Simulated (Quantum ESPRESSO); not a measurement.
# CaF2 (Fluorite): modes at Γ and the response to a field, part 3 of 4

Aim: the zone-centre modes of CaF2 (Fluorite).

Quantum ESPRESSO 7.5; DFT LDA, scalar-relativistic, plane waves, PseudoDojo norm-conserving pseudopotentials.

So far. Step 6 (Modes with the sum rule): The rule moves no optical mode by more than 0.1 cm⁻¹. Step 7 (Modes along a direction of q (1 0 0)): The field moves one mode, from 279 to 488 cm⁻¹; the others stay.

**9. Zone-centre response, volume × 0.94**

It starts from a fresh copy of the ground state of step 8.

File ph.in:

```
phonons
&INPUTPH
  prefix = 'x'
  outdir = './tmp'
  fildyn = 's.dyn'
  tr2_ph = 1.0d-18
  epsil  = .true.
/
0.000000000000 0.000000000000 0.000000000000
```

On the command line:

```console
OMP_NUM_THREADS=1 mpirun -n 4 ph.x -nk 4 -in ph.in > ph.out
```

The program printed:

```text
[banners, grids, parts of the stress and lines that vanish by symmetry left out]
[banner, memory and clock lines left out]
Program PHONON v.7.5

     ./tmp/x.save/

     IMPORTANT: XC functional enforced from input :
     Exchange-correlation= PW
                           (   1   4   0   0   0   0   0)
     Any further DFT definition will be discarded
     Please, verify this is what you really want

     G-vector sticks info

     Reading collected, re-writing distributed wavefunctions in ./tmp/

     Number and degeneracy of irreps per q-point
       N         xq(1)         xq(2)         xq(3)   N irreps
       1   0.000000000   0.000000000   0.000000000       3
        3   3   3

     Calculation of q =    0.0000000   0.0000000   0.0000000

     phonons

     bravais-lattice index     =            2
     lattice parameter (alat)  =       9.8489  a.u.
     unit-cell volume          =     238.8386 (a.u.)^3
     number of atoms/cell      =            3
     number of atomic types    =            2
     kinetic-energy cut-off    =      92.0000  Ry
     charge density cut-off    =     368.0000  Ry
     convergence threshold     =      1.0E-18
     beta                      =       0.7000
     number of iterations used =            4
     Exchange-correlation= PW
                           (   1   4   0   0   0   0   0)

     celldm(1)=    9.84891  celldm(2)=    0.00000  celldm(3)=    0.00000
     celldm(4)=    0.00000  celldm(5)=    0.00000  celldm(6)=    0.00000

     crystal axes: (cart. coord. in units of alat)
               a(1) = ( -0.5000  0.0000  0.5000 )
               a(2) = (  0.0000  0.5000  0.5000 )
               a(3) = ( -0.5000  0.5000  0.0000 )

     reciprocal axes: (cart. coord. in units 2 pi/alat)
               b(1) = ( -1.0000 -1.0000  1.0000 )
               b(2) = (  1.0000  1.0000  1.0000 )
               b(3) = ( -1.0000  1.0000 -1.0000 )

     Atoms inside the unit cell:

     Cartesian axes

     site n.  atom      mass           positions (alat units)
        1  Ca     40.0780   tau(    1) = (    0.00000    0.00000    0.00000  )
        2  F      18.9984   tau(    2) = (   -0.75000    0.75000    0.75000  )
        3  F      18.9984   tau(    3) = (   -0.25000    0.25000    0.25000  )

     Computing dynamical matrix for
                    q = (   0.0000000   0.0000000   0.0000000 )

     49 Sym.Ops. (with q -> -q+G )

     G cutoff =  904.1999  (  28571 G-vectors)     FFT grid: ( 45, 45, 45)
     number of k points=    29
                       cart. coord. in units 2pi/alat
        k(    1) = (   0.0000000   0.0000000   0.0000000), wk =   0.0039062
        k(    2) = (  -0.1250000   0.1250000  -0.1250000), wk =   0.0312500
        k(    3) = (  -0.2500000   0.2500000  -0.2500000), wk =   0.0312500
        [... further k-points left out ...]

     PseudoPot. # 1 for Ca read from file:
     ./pseudo/Ca.upf
     Pseudo is Norm-conserving + core correction, Zval = 10.0
     Using radial grid of 1724 points,  6 beta functions with:
                l(1) =   0
                l(2) =   0
                l(3) =   1
                l(4) =   1
                l(5) =   2
                l(6) =   2

     PseudoPot. # 2 for F  read from file:
     ./pseudo/F.upf
     Pseudo is Norm-conserving + core correction, Zval =  7.0
     Using radial grid of  824 points,  5 beta functions with:
                l(1) =   0
                l(2) =   0
                l(3) =   1
                l(4) =   1
                l(5) =   2

     Mode symmetry, O_h (m-3m)  point group:

     Electric field:
     Dielectric constant
     Born effective charges as d Force / d E

     Atomic displacements:
     There are    3 irreducible representations

     Representation     1      3 modes -  To be done

     Representation     2      3 modes -  To be done

     Representation     3      3 modes -  To be done

     Alpha used in Ewald sum =   2.8000

     Electric Fields Calculation

      iter #   1   av.it.:   6.0
      thresh= 1.000E-02 alpha_mix =  0.700 |ddv_scf|^2 =  1.101E-08

      iter #   2   av.it.:  13.1
      thresh= 1.049E-05 alpha_mix =  0.700 |ddv_scf|^2 =  1.526E-09

      iter #   3   av.it.:  12.6
      thresh= 3.906E-06 alpha_mix =  0.700 |ddv_scf|^2 =  2.033E-11

      iter #   4   av.it.:  13.0
      thresh= 4.509E-07 alpha_mix =  0.700 |ddv_scf|^2 =  3.716E-13

      iter #   5   av.it.:  12.5
      thresh= 6.096E-08 alpha_mix =  0.700 |ddv_scf|^2 =  7.132E-15

      iter #   6   av.it.:  12.8
      thresh= 8.445E-09 alpha_mix =  0.700 |ddv_scf|^2 =  1.117E-17

      iter #   7   av.it.:  12.4
      thresh= 3.343E-10 alpha_mix =  0.700 |ddv_scf|^2 =  5.612E-19

     End of electric fields calculation

          Dielectric constant in cartesian axis

          (       2.409203507       0.000000000       0.000000000 )
          (       0.000000000       2.409203507      -0.000000000 )
          (       0.000000000      -0.000000000       2.409203507 )

          Effective charges (d Force / dE) in cartesian axis without acoustic sum rule applied (asr)

           atom    1  Ca    Mean Z*:        2.40034
      Ex  (        2.40034        0.00000        0.00000 )
      Ey  (        0.00000        2.40034       -0.00000 )
      Ez  (        0.00000       -0.00000        2.40034 )
           atom    2  F     Mean Z*:       -1.20005
      Ex  (       -1.20005       -0.00000       -0.00000 )
      Ey  (       -0.00000       -1.20005        0.00000 )
      Ez  (        0.00000        0.00000       -1.20005 )
           atom    3  F     Mean Z*:       -1.20005
      Ex  (       -1.20005       -0.00000       -0.00000 )
      Ey  (       -0.00000       -1.20005        0.00000 )
      Ez  (       -0.00000        0.00000       -1.20005 )

          Effective charges Sum: Mean:        0.00024
              0.00024       -0.00000       -0.00000
             -0.00000        0.00024        0.00000
              0.00000        0.00000        0.00024

          Effective charges (d Force / dE) in cartesian axis with asr applied:
           atom    1  Ca    Mean Z*:        2.40026
      E*x (        2.40026        0.00000        0.00000 )
      E*y (        0.00000        2.40026       -0.00000 )
      E*z (        0.00000       -0.00000        2.40026 )
           atom    2  F     Mean Z*:       -1.20013
      E*x (       -1.20013       -0.00000       -0.00000 )
      E*y (       -0.00000       -1.20013        0.00000 )
      E*z (        0.00000        0.00000       -1.20013 )
           atom    3  F     Mean Z*:       -1.20013
      E*x (       -1.20013       -0.00000       -0.00000 )
      E*y (       -0.00000       -1.20013       -0.00000 )
      E*z (       -0.00000       -0.00000       -1.20013 )

     Representation #   1 modes #   1   2   3

     Self-consistent Calculation

      iter #   1   av.it.:   7.8
      thresh= 1.000E-02 alpha_mix =  0.700 |ddv_scf|^2 =  9.506E-07

      iter #   2   av.it.:  12.9
      thresh= 9.750E-05 alpha_mix =  0.700 |ddv_scf|^2 =  6.455E-09

      iter #   3   av.it.:  13.1
      thresh= 8.034E-06 alpha_mix =  0.700 |ddv_scf|^2 =  2.707E-11

      iter #   4   av.it.:  13.2
      thresh= 5.203E-07 alpha_mix =  0.700 |ddv_scf|^2 =  3.128E-13

      iter #   5   av.it.:  12.8
      thresh= 5.593E-08 alpha_mix =  0.700 |ddv_scf|^2 =  2.099E-16

      iter #   6   av.it.:  12.8
      thresh= 1.449E-09 alpha_mix =  0.700 |ddv_scf|^2 =  9.220E-18

      iter #   7   av.it.:  13.3
      thresh= 3.036E-10 alpha_mix =  0.700 |ddv_scf|^2 =  1.362E-20

     End of self-consistent calculation

     Convergence has been achieved

     Representation #   2 modes #   4   5   6

     Self-consistent Calculation

[...]
End of self-consistent calculation

     Convergence has been achieved

     Representation #   3 modes #   7   8   9

     Self-consistent Calculation

      iter #   1   av.it.:   7.4
      thresh= 1.000E-02 alpha_mix =  0.700 |ddv_scf|^2 =  9.007E-07

      iter #   2   av.it.:  12.8
      thresh= 9.491E-05 alpha_mix =  0.700 |ddv_scf|^2 =  1.157E-07

      iter #   3   av.it.:  12.7
      thresh= 3.401E-05 alpha_mix =  0.700 |ddv_scf|^2 =  9.177E-10

      iter #   4   av.it.:  12.5
      thresh= 3.029E-06 alpha_mix =  0.700 |ddv_scf|^2 =  3.697E-12

      iter #   5   av.it.:  12.7
      thresh= 1.923E-07 alpha_mix =  0.700 |ddv_scf|^2 =  1.061E-14

      iter #   6   av.it.:  12.7
      thresh= 1.030E-08 alpha_mix =  0.700 |ddv_scf|^2 =  1.235E-16

      iter #   7   av.it.:  13.1
      thresh= 1.111E-09 alpha_mix =  0.700 |ddv_scf|^2 =  2.814E-19

     End of self-consistent calculation

     Convergence has been achieved

     Number of q in the star =    1
     List of q in the star:
          1   0.000000000   0.000000000   0.000000000

          Dielectric constant in cartesian axis

          (       2.409203507       0.000000000       0.000000000 )
          (       0.000000000       2.409203507      -0.000000000 )
          (       0.000000000      -0.000000000       2.409203507 )

          Effective charges (d Force / dE) in cartesian axis without acoustic sum rule applied (asr)

           atom    1  Ca    Mean Z*:        2.40034
      Ex  (        2.40034        0.00000        0.00000 )
      Ey  (        0.00000        2.40034       -0.00000 )
      Ez  (        0.00000       -0.00000        2.40034 )
           atom    2  F     Mean Z*:       -1.20005
      Ex  (       -1.20005       -0.00000       -0.00000 )
      Ey  (       -0.00000       -1.20005        0.00000 )
      Ez  (        0.00000        0.00000       -1.20005 )
           atom    3  F     Mean Z*:       -1.20005
      Ex  (       -1.20005       -0.00000       -0.00000 )
      Ey  (       -0.00000       -1.20005        0.00000 )
      Ez  (       -0.00000        0.00000       -1.20005 )

          Effective charges Sum: Mean:        0.00024
              0.00024       -0.00000       -0.00000
             -0.00000        0.00024        0.00000
              0.00000        0.00000        0.00024

          Effective charges (d Force / dE) in cartesian axis with asr applied:
           atom    1  Ca    Mean Z*:        2.40026
      E*x (        2.40026        0.00000        0.00000 )
      E*y (        0.00000        2.40026       -0.00000 )
      E*z (        0.00000       -0.00000        2.40026 )
           atom    2  F     Mean Z*:       -1.20013
      E*x (       -1.20013       -0.00000       -0.00000 )
      E*y (       -0.00000       -1.20013        0.00000 )
      E*z (        0.00000        0.00000       -1.20013 )
           atom    3  F     Mean Z*:       -1.20013
      E*x (       -1.20013       -0.00000       -0.00000 )
      E*y (       -0.00000       -1.20013       -0.00000 )
      E*z (       -0.00000       -0.00000       -1.20013 )

     Diagonalizing the dynamical matrix

     q = (    0.000000000   0.000000000   0.000000000 )

 **************************************************************************
     freq (    1) =      -0.081299 [THz] =      -2.711833 [cm-1]
     freq (    2) =      -0.081299 [THz] =      -2.711833 [cm-1]
     freq (    3) =      -0.081299 [THz] =      -2.711833 [cm-1]
     freq (    4) =       9.705445 [THz] =     323.738800 [cm-1]
     freq (    5) =       9.705445 [THz] =     323.738800 [cm-1]
     freq (    6) =       9.705445 [THz] =     323.738800 [cm-1]
     freq (    7) =      11.250219 [THz] =     375.266927 [cm-1]
     freq (    8) =      11.250219 [THz] =     375.266927 [cm-1]
     freq (    9) =      11.250219 [THz] =     375.266927 [cm-1]
 **************************************************************************

     Mode symmetry, O_h (m-3m)  point group:

     freq (   1-   3) =         -2.7  [cm-1]   --> T_1u G_15  G_4- I
     freq (   4-   6) =        323.7  [cm-1]   --> T_1u G_15  G_4- I
     freq (   7-   9) =        375.3  [cm-1]   --> T_2g G_25' G_5+ R
```

Wall time 4.3 min (4 MPI ranks of Arm Neoverse V1, shared host).

Read from the output:

- miss of the charge sum rule: 2.40e-4 e
- largest acoustic frequency at the zone centre before the sum rule: -2.71 cm⁻¹
- highest optical zone-centre mode (no LO-TO term): 375.3 cm⁻¹
- lowest optical zone-centre mode: 323.7 cm⁻¹
- mean high-frequency dielectric constant: 2.409
- largest Born charge in size (third of the trace): 2.400 e

Born charge (rows field, columns displacement), before the sum rule (e), principal values of the symmetric part by kind of site:

```
atom  atoms with these values    low  middle   high   mean
 Ca1                        1   2.40    2.40   2.40   2.40
  F2                        2  -1.20   -1.20  -1.20  -1.20
```

In full for F2:

```
-1.20  0.00  0.00
 0.00 -1.20  0.00
 0.00  0.00 -1.20
```

High-frequency dielectric tensor:

```
2.41 0.00 0.00
0.00 2.41 0.00
0.00 0.00 2.41
```

The highest optical mode without the LO-TO term lies at 375.3 cm⁻¹, and the lowest at 323.7 cm⁻¹.

**10. Self-consistent run for the response, volume × 0.97**

File scf.in:

```
&CONTROL
  calculation = 'scf'
  prefix      = 'x'
  outdir      = './tmp'
  pseudo_dir  = './pseudo'
  tprnfor     = .true.
  tstress     = .true.
/
&SYSTEM
  ibrav       = 2
  celldm(1)   = 9.95259093
  nat         = 3
  ntyp        = 2
  ecutwfc     = 92.0
  occupations = 'fixed'
  nbnd        = 14
/
&ELECTRONS
  conv_thr         = 1.0d-12
  mixing_beta      = 0.7
  electron_maxstep = 100
/
ATOMIC_SPECIES
 Ca     40.0780  Ca.upf
 F      18.9984  F.upf
ATOMIC_POSITIONS crystal
 Ca     0.000000000   0.000000000   0.000000000
 F      0.750000000   0.750000000   0.750000000
 F      0.250000000   0.250000000   0.250000000
K_POINTS automatic
 8 8 8 0 0 0
```

On the command line:

```console
OMP_NUM_THREADS=1 mpirun -n 4 pw.x -nk 4 -in scf.in > scf.out
```

The program printed:

```text
[banners, grids, parts of the stress and lines that vanish by symmetry left out]
[banner, memory and clock lines left out]
Program PWSCF v.7.5

[...]
kinetic-energy cutoff     =      92.0000  Ry
     charge density cutoff     =     368.0000  Ry
     scf convergence threshold =      1.0E-12
[...]
Exchange-correlation= SLA  PW   NOGX NOGC
                           (   1   4   0   0   0   0   0)
[...]
48 Sym. Ops., with inversion, found
[...]
number of k points=    29
[...]
End of self-consistent calculation
[...]
highest occupied, lowest unoccupied level (ev):     4.0977   11.7181
!    total energy              =    -176.20505142 Ry
[...]
convergence has been achieved in  13 iterations
[...]
atom    1 type  1   force =    -0.00000000   -0.00000000   -0.00000000
     atom    2 type  2   force =    -0.00000000   -0.00000000    0.00000000
     atom    3 type  2   force =     0.00000000    0.00000000    0.00000000
     Total force =     0.000000     Total SCF correction =     0.000000
[...]
total   stress  (Ry/bohr**3)                   (kbar)     P=       33.13
[...]
XML data file, charge density, pseudopotentials, collected wavefunctions
```

The job ended after 13 s (4 MPI ranks; 53 s of CPU time).

Read from the output:

| Item | Value |
| --- | --- |
| volume per atom | 12.17 Å³ |
| pressure | 3.313 GPa |
| gap on the k-mesh | 7.620 eV |

**11. Zone-centre response, volume × 0.97**

It starts from a fresh copy of the ground state of step 10.

ph.in is that of step 9.

On the command line:

```console
OMP_NUM_THREADS=1 mpirun -n 4 ph.x -nk 4 -in ph.in > ph.out
```

The program printed:

```text
[banners, grids, parts of the stress and lines that vanish by symmetry left out]
[banner, memory and clock lines left out]
Program PHONON v.7.5

[...]
Exchange-correlation= PW
                           (   1   4   0   0   0   0   0)
[...]
kinetic-energy cut-off    =      92.0000  Ry
     charge density cut-off    =     368.0000  Ry
     convergence threshold     =      1.0E-18
[...]
Exchange-correlation= PW
                           (   1   4   0   0   0   0   0)
[...]
q = (   0.0000000   0.0000000   0.0000000 )
     49 Sym.Ops. (with q -> -q+G )
     G cutoff =  923.3373  (  29603 G-vectors)     FFT grid: ( 45, 45, 45)
     number of k points=    29
[...]
Mode symmetry, O_h (m-3m)  point group:
[...]
Dielectric constant
[...]
End of electric fields calculation
          Dielectric constant in cartesian axis
          (       2.386118024      -0.000000000      -0.000000000 )
[...]
Effective charges Sum: Mean:        0.00024
[...]
Effective charges (d Force / dE) in cartesian axis with asr applied:
           atom    1  Ca    Mean Z*:        2.39056
[...]
atom    2  F     Mean Z*:       -1.19528
[...]
atom    3  F     Mean Z*:       -1.19528
[...]
q = (    0.000000000   0.000000000   0.000000000 )
[...]
freq (    1) =      -0.052830 [THz] =      -1.762217 [cm-1]
     freq (    2) =      -0.052830 [THz] =      -1.762217 [cm-1]
     freq (    3) =      -0.052830 [THz] =      -1.762217 [cm-1]
     freq (    4) =       9.017461 [THz] =     300.790136 [cm-1]
     freq (    5) =       9.017461 [THz] =     300.790136 [cm-1]
     freq (    6) =       9.017461 [THz] =     300.790136 [cm-1]
     freq (    7) =      10.698250 [THz] =     356.855197 [cm-1]
     freq (    8) =      10.698250 [THz] =     356.855197 [cm-1]
     freq (    9) =      10.698250 [THz] =     356.855197 [cm-1]
[...]
Mode symmetry, O_h (m-3m)  point group:
     freq (   1-   3) =         -1.8  [cm-1]   --> T_1u G_15  G_4- I
     freq (   4-   6) =        300.8  [cm-1]   --> T_1u G_15  G_4- I
     freq (   7-   9) =        356.9  [cm-1]   --> T_2g G_25' G_5+ R
```

Wall time 4.3 min (4 MPI ranks).

This step gave:

```yaml
largest_acoustic_frequency_at_the_zone_centre_before_the_sum_rule: -1.76 cm⁻¹
highest_optical_zone_centre_mode_no_lo_to_term: 356.9 cm⁻¹
lowest_optical_zone_centre_mode: 300.8 cm⁻¹
mean_high_frequency_dielectric_constant: 2.386
largest_born_charge_in_size_third_of_the_trace: 2.391 e
```

Born charge (rows field, columns displacement), before the sum rule (e), principal values of the symmetric part by kind of site:

```
atom  atoms with these values    low  middle   high   mean
 Ca1                        1   2.39    2.39   2.39   2.39
  F2                        2  -1.20   -1.20  -1.20  -1.20
```

In full for Ca1:

```
2.39 0.00 0.00
0.00 2.39 0.00
0.00 0.00 2.39
```

The highest optical mode without the LO-TO term lies at 356.9 cm⁻¹, -18.4 from the run before, and the lowest at 300.8 cm⁻¹.

**12. Self-consistent run for the response, volume × 1.03**

Changes to scf.in since step 10:

```diff
@@ -10,3 +10,3 @@
   ibrav       = 2
-  celldm(1)   = 9.95259093
+  celldm(1)   = 10.15370756
   nat         = 3
```

On the command line:

```console
OMP_NUM_THREADS=1 mpirun -n 4 pw.x -nk 4 -in scf.in > scf.out
```

The program printed:

```text
[banners, grids, parts of the stress and lines that vanish by symmetry left out]
[banner, memory and clock lines left out]
Program PWSCF v.7.5

[...]
kinetic-energy cutoff     =      92.0000  Ry
     charge density cutoff     =     368.0000  Ry
     scf convergence threshold =      1.0E-12
[...]
Exchange-correlation= SLA  PW   NOGX NOGC
                           (   1   4   0   0   0   0   0)
[...]
48 Sym. Ops., with inversion, found
[...]
number of k points=    29
[...]
End of self-consistent calculation
[...]
highest occupied, lowest unoccupied level (ev):     3.4589   10.7024
!    total energy              =    -176.20514267 Ry
[...]
convergence has been achieved in  14 iterations
[...]
atom    1 type  1   force =    -0.00000000   -0.00000000   -0.00000000
     atom    2 type  2   force =     0.00000000    0.00000000   -0.00000000
     atom    3 type  2   force =     0.00000000    0.00000000    0.00000000
     Total force =     0.000000     Total SCF correction =     0.000000
[...]
total   stress  (Ry/bohr**3)                   (kbar)     P=      -28.19
[...]
XML data file, charge density, pseudopotentials, collected wavefunctions
```

Run time: 14 s. Hardware: 4 MPI ranks.

Read from the output:

* volume per atom: 12.93 Å³
* pressure: -2.819 GPa
* gap on the k-mesh: 7.244 eV

[end of part 3 of 4]

[Host names and launcher messages were left out of these logs when they were recorded.]

[Logs are printed without paths, hosts, clocks, repeated set-up lines and the standing remarks that a program may print on its own settings, such as how far it seeks lower states.]

[Hosts, paths, dates, database ids (printed as entryN), source tags and the programs' standing remarks are cut or masked in the printed files.]
